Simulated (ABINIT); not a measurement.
# PbSe (Clausthalite): G0W0 with and without spin-orbit coupling

Is the spin-orbit change of the gap of PbSe (Clausthalite) the same in DFT and in GW?

Main program and level: ABINIT 10.8.3; PBE and many-body steps on it, plane waves.

This is a report of a sequence of runs, with most program output left out.

**1. The starting structure**

Symmetry: Fm-3m, No. 225, cubic system. The conventional cell has a = 6.121 Å, b = 6.121 Å, c = 6.121 Å, α = 90.00°, β = 90.00°, γ = 90.00°. Nearest to Pb lie 6 Se at 3.06 Å. Nearest to Se lie 6 Pb at 3.06 Å. Farther neighbours and most contacts between anions are not listed.

Structure file:

```cif
data_structure
_symmetry_space_group_name_H-M 'Fm-3m'
_symmetry_Int_Tables_number 225
_cell_length_a 6.1213
_cell_length_b 6.1213
_cell_length_c 6.1213
_cell_angle_alpha 90.000
_cell_angle_beta 90.000
_cell_angle_gamma 90.000
_cell_volume 229.37
loop_
_atom_site_label
_atom_site_type_symbol
_atom_site_symmetry_multiplicity
_atom_site_Wyckoff_symbol
_atom_site_fract_x
_atom_site_fract_y
_atom_site_fract_z
_atom_site_occupancy
Pb1 Pb 4 a 0.00000 0.00000 0.00000 1
Se1 Se 4 b 0.50000 0.00000 0.00000 1
```

The cell and positions come from the Crystallography Open Database and are kept as given unless a step says otherwise. Spin-orbit coupling is left out unless a step names it.

**2. Empty states on the mesh, 4×4×4 mesh, 55 bands**

This step: ABINIT 10.8.3; DFT, PBE, plane waves, norm-conserving pseudopotentials.

The sums over transitions need many empty states on a uniform mesh; this step solves for them.

The input, run.abi:

```
acell 3*1.0 Angstrom
rprim 
  -0.000000000000 3.060650000000 3.060650000000
  3.060650000000 0.000000000000 3.060650000000
  3.060650000000 3.060650000000 -0.000000000000
ntypat 2
znucl 82 34
natom 2
typat 1 2
xred 
  0.000000000000 0.000000000000 0.000000000000
  0.500000000000 0.500000000000 0.500000000000
pp_dirpath "pseudos"
pseudos "Pb.upf, Se.upf"
ecut 48
ngkpt 4 4 4
nshiftk 1
shiftk 0 0 0
kptopt 1
chksymbreak 0
iscf -2
irdden 1
istwfk *1
nband 55
nbdbuf 4
tolwfr 1e-09
nstep 60
prtvol 0
indata_prefix "in"
outdata_prefix "out"
tmpdata_prefix "tmp"
```

Run with:

```
$ OMP_NUM_THREADS=1 mpirun -n 4 abinit run.abi > log
```

Wall time 46 s (4 MPI ranks of Intel Xeon Platinum 8259CL at 2.50GHz (Skylake/Cascade Lake), shared host); peak memory 0.37 GiB; 3 min of CPU time.

This step gave:

- gap: 0.2961 eV
- k of the valence top: 0.5, 0, 0
- k of the conduction bottom: 0.5, 0, 0
- least direct gap: 0.2961 eV
- k points computed: 8
- lowest point of the top converged band, above the valence top: 28.86 eV

On this mesh the gap is 0.296 eV.

The density comes from a self-consistent run that is not shown.

**3. Screening, 4×4×4 mesh, 51 bands, screening to 98 eV**

The RPA dielectric matrix is built and inverted for each q.

This step: RPA screening on PBE, plane waves, norm-conserving pseudopotentials.

run.abi, as its differences from that of step 2:

```diff
@@ -20,10 +20,11 @@
 chksymbreak 0
-iscf -2
-irdden 1
 istwfk *1
-nband 55
-nbdbuf 4
-tolwfr 1e-09
-nstep 60
-prtvol 0
+occopt 1
+irdwfk 1
+optdriver 3
+nband 51
+ecuteps 3.6
+inclvkb 0
+awtr 1
+symchi 1
 indata_prefix "in"
```

Wall time 66 s (4 MPI ranks); peak memory 1.2 GiB.

Numbers from this step:

| Item | Value |
| --- | --- |
| ε∞ with local fields, on this mesh, along the program's q direction | 113.3 |
| the same without local fields | 124.6 |
| plasma frequency | 33.26 eV |
| plane waves in the screening matrix | 137 |

Local fields lower ε∞ by 9 %. The value itself is an artefact of the mesh, where one narrow direct gap carries too much weight.

**4. Scalar-relativistic**

The self-energy is evaluated for the states that the input lists, and the levels follow from it, in one-shot runs by the linearised quasiparticle equation.

This step: G0W0 on PBE, plane waves, norm-conserving pseudopotentials.

run.abi, as its differences from that of step 3:

```diff
@@ -23,8 +23,17 @@
 irdwfk 1
-optdriver 3
+optdriver 4
 nband 51
+gwcalctyp 0
+ecutsigx 48
+symsigma 1
+nkptgw 2
+kptgw 
+  0.5000000000 0.0000000000 0.0000000000
+  0.0000000000 0.0000000000 0.0000000000
+bdgw 
+  21 26
+  21 26
 ecuteps 3.6
-inclvkb 0
-awtr 1
-symchi 1
+irdscr 1
+ppmodel 1
 indata_prefix "in"
```

Wall time 21 s (4 MPI ranks); peak memory 1.3 GiB.

This step gave:

```yaml
g0w0_gap_on_the_points_computed: 0.1160 eV
starting_gap_on_the_mesh: 0.2961 eV
k_of_the_valence_top: 0.5, 0, 0
k_of_the_conduction_bottom: 0.5, 0, 0
z_at_the_valence_top: 0.801
z_at_the_conduction_bottom: 0.814
least_direct_g0w0_gap_on_the_computed_points: 0.1160 eV
```

The gap on the mesh goes from 0.30 eV to 0.12 eV, a correction of −0.18 eV.

**5. Empty states on the mesh, 4×4×4 mesh, 112 bands**

This step: DFT, PBE with spin-orbit coupling, plane waves, norm-conserving pseudopotentials.

run.abi, as its differences from that of step 4:

```diff
@@ -15,2 +15,3 @@
 ecut 48
+nspinor 2
 ngkpt 4 4 4
@@ -20,20 +21,10 @@
 chksymbreak 0
+iscf -2
+irdden 1
 istwfk *1
-occopt 1
-irdwfk 1
-optdriver 4
-nband 51
-gwcalctyp 0
-ecutsigx 48
-symsigma 1
-nkptgw 2
-kptgw 
-  0.5000000000 0.0000000000 0.0000000000
-  0.0000000000 0.0000000000 0.0000000000
-bdgw 
-  21 26
-  21 26
-ecuteps 3.6
-irdscr 1
-ppmodel 1
+nband 112
+nbdbuf 10
+tolwfr 1e-09
+nstep 60
+prtvol 0
 indata_prefix "in"
```

The job ended after 4.8 min (4 MPI ranks; peak memory 0.57 GiB; 19 min of CPU time).

Numbers from this step:

| Property | Result |
| --- | --- |
| gap | 0.1717 eV |
| k of the valence top | 0.5, 0, 0 |
| k of the conduction bottom | 0.5, 0, 0 |
| least direct gap | 0.1717 eV |
| k points computed | 8 |
| lowest point of the top converged band, above the valence top | 28.96 eV |

On this mesh the gap is 0.172 eV.

The density comes from a self-consistent run that is not shown, made with spin-orbit coupling and fully relativistic files.

**6. Screening, 4×4×4 mesh, 102 bands, screening to 98 eV**

This step: RPA screening on PBE with spin-orbit coupling, plane waves, norm-conserving pseudopotentials.

run.abi, as its differences from that of step 5:

```diff
@@ -21,10 +21,11 @@
 chksymbreak 0
-iscf -2
-irdden 1
 istwfk *1
-nband 112
-nbdbuf 10
-tolwfr 1e-09
-nstep 60
-prtvol 0
+occopt 1
+irdwfk 1
+optdriver 3
+nband 102
+ecuteps 3.6
+inclvkb 0
+awtr 1
+symchi 1
 indata_prefix "in"
```

Wall time 9.3 min (4 MPI ranks); peak memory 3.5 GiB.

This step gave:

```yaml
eps_infinity_with_local_fields_on_this_mesh_along_the_program_s_q_direction: 1357
the_same_without_local_fields: 1442
plasma_frequency: 33.26 eV
plane_waves_in_the_screening_matrix: 137
```

**7. With spin-orbit coupling**

This step: G0W0 on PBE with spin-orbit coupling, plane waves, norm-conserving pseudopotentials.

run.abi, as its differences from that of step 6:

```diff
@@ -24,8 +24,17 @@
 irdwfk 1
-optdriver 3
+optdriver 4
 nband 102
+gwcalctyp 0
+ecutsigx 48
+symsigma 0
+nkptgw 2
+kptgw 
+  0.5000000000 0.0000000000 0.0000000000
+  0.0000000000 0.0000000000 0.0000000000
+bdgw 
+  43 50
+  43 52
 ecuteps 3.6
-inclvkb 0
-awtr 1
-symchi 1
+irdscr 1
+ppmodel 1
 indata_prefix "in"
```

Run time: 8 min. Hardware: 4 MPI ranks; peak memory 3.2 GiB.

Numbers from this step:

```
G0W0 gap on the points computed              : 0.351 eV
starting gap on the mesh                     : 0.1717 eV
k of the valence top                         : 0.5, 0, 0
k of the conduction bottom                   : 0.5, 0, 0
Z at the valence top                         : 0.81
Z at the conduction bottom                   : 0.796
least direct G0W0 gap on the computed points : 0.351 eV
```

Against G0W0 in ABINIT (4×4×4 mesh, 51 bands, screening to 98 eV, Godby-Needs plasmon pole), the gap moves by +0.235 eV.

**8. The runs together**

Times are wall times on 4 MPI ranks of Intel Xeon Platinum 8259CL at 2.50GHz (Skylake/Cascade Lake), shared host. The host was busy with other work, so they are no guide to cost. A run's time includes the screening step that it read.

| run | mesh | bands | screening cutoff (eV) | DFT gap (eV) | gap on the mesh (eV) | direct (eV) | ε∞ used | time |
| --- | --- | --- | --- | --- | --- | --- | --- | --- |
| scalar-relativistic | 4×4×4 | 51 | 98 | 0.296 | 0.116 | 0.116 | 113.33 | 87 s |
| with spin-orbit coupling | 4×4×4 | 102 | 98 | 0.172 | 0.351 | 0.351 | 1356.82 | 17 min |

**9. What came out**

```
scalar-relativistic      : 0.116 eV
with spin-orbit coupling : 0.351 eV
known limits             : not at the basis limit; model gap, bands may invert with spin-orbit coupling; screening runs away on this mesh; bands may be inverted; screening head approximate; no spin-orbit coupling in some runs; coarse k mesh
```

In words: With spin-orbit coupling: +0.235 eV against scalar-relativistic, −0.124 eV of it in the start. Bands and cutoff are finite, so the gap is not at the basis limit. The miss can reach some tenths of an eV and take either sign; the mesh is an error of its own. In the G0W0 runs levels were corrected at 2 k points alone, so a gap called «on the mesh» is the least over those, and an edge elsewhere would be missed. The 4×4×4 mesh is coarse for this cell, which bears on the long-range parts of exchange and screening. Where an edge is built on 6p states of lead, bismuth or thallium, scalar-relativistic gaps usually stand too wide, by a few tenths to over one eV. With atoms this heavy and so narrow a gap, spin-orbit coupling can invert the bands. These scalar-relativistic gaps are then model values, not to be set against experiment, and a spin-orbit change taken from DFT can't simply be added. On this mesh the RPA ε∞ passes 90, more than nearly any semiconductor shows; a coarse mesh does this where one point with a narrow direct gap carries much weight. The screening is then too strong, and the G0W0 gap should not be taken as the material's. With spin-orbit coupling the starting bands may be inverted, and one-shot GW on such a start is unreliable at the edges. The long-wavelength limit of the screening leaves out the non-local commutator, which shifts ε∞.

[Paths, hosts, dates, memory and timing lines, banners, echoed tables and standing remarks are left out of the program output.]

[Logs are printed without paths, hosts, clocks, repeated set-up lines and the standing remarks that a program may print on its own settings, such as how far it seeks lower states.]

[Runs of the session that timed out or met a known fault of the program may be left out.]

[Hosts, paths, dates, database ids (printed as entryN), source tags and the programs' standing remarks are cut or masked in the printed files.]

[G0W0 gaps are taken among the corrected bands and points alone; a level outside them can change the order at an edge.]

[Where the unnamed code stands beside ABINIT at settings called matched, ABINIT's density can come from a denser mesh and the files from another edition; pairs whose starting gaps differed by over 0.03 eV were left out, so agreement reads better than it is.]
